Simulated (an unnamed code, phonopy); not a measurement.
# Calculated records

PbS (Galena, Fm-3m): phonons against volume. The structure is cubic, space group Fm-3m (No. 225). Conventional cell: a = 5.846 Å, b = 5.846 Å, c = 5.846 Å, α = 90.00°, β = 90.00°, γ = 90.00°. Nearest to Pb lie 6 S at 2.92 Å. Nearest to S lie 6 Pb at 2.92 Å. Farther neighbours and most contacts between anions are not listed. The calculation used DFT LDA, scalar-relativistic, plane waves, PAW in the unnamed code and phonopy 4.10.0, with cutoff 420 eV, 12×12×12 k-mesh, Gaussian occupations, smearing width 0.01 eV, 4×4×4 q-mesh in one of its runs. The volume expansion coefficient at 300 K is 67.19 1e-6/K. The isothermal bulk modulus at 300 K is 52.25 GPa. The C_P at 300 K is 25.27 J/mol-atom/K. The Grüneisen parameter at 300 K is 2.224. It took 14 runs, 22 min in all on 4 threads of Arm Neoverse V2, shared host (the runs of this entry). Near room temperature PbS (Galena) expands by 67.2 × 10⁻⁶/K in volume by LDA, with C_P = 25.3 J/(mol K) per mole of atoms and B_T = 52.2 GPa. Between 300 and 525 K the bulk modulus falls by 33 % and the Grüneisen parameter grows; in this range the quasi-harmonic approximation, which lacks anharmonicity at fixed volume, tends to overshoot. The database entry behind the starting cell differs from later determinations by our own check (about 0.1 % short). In doubt: the program warns that the response may not be converged on this k-mesh (unnamed code), which bears on dielectric and field responses. The program's warnings: eigensolver not converged.

```xyz
2
Lattice="0.0000 2.9231 2.9231 2.9231 0.0000 2.9231 2.9231 2.9231 0.0000" Properties=species:S:1:pos:R:3 pbc="T T T"
Pb    0.0000    0.0000    0.0000
S     2.9231    2.9231    2.9231
```

[Logs are printed without paths, hosts, clocks, repeated set-up lines and the standing remarks that a program may print on its own settings, such as how far it seeks lower states.]

[Hosts, paths, dates, database ids (printed as entryN), source tags and the programs' standing remarks are cut or masked in the printed files.]

[A step with changed settings may run another functional than the one named; its input shows which.]

[Pressures of single members of a volume series are the stress at the run's cutoff; with an incomplete basis they can lie off −dE/dV of the same runs, and they are not shown converged.]
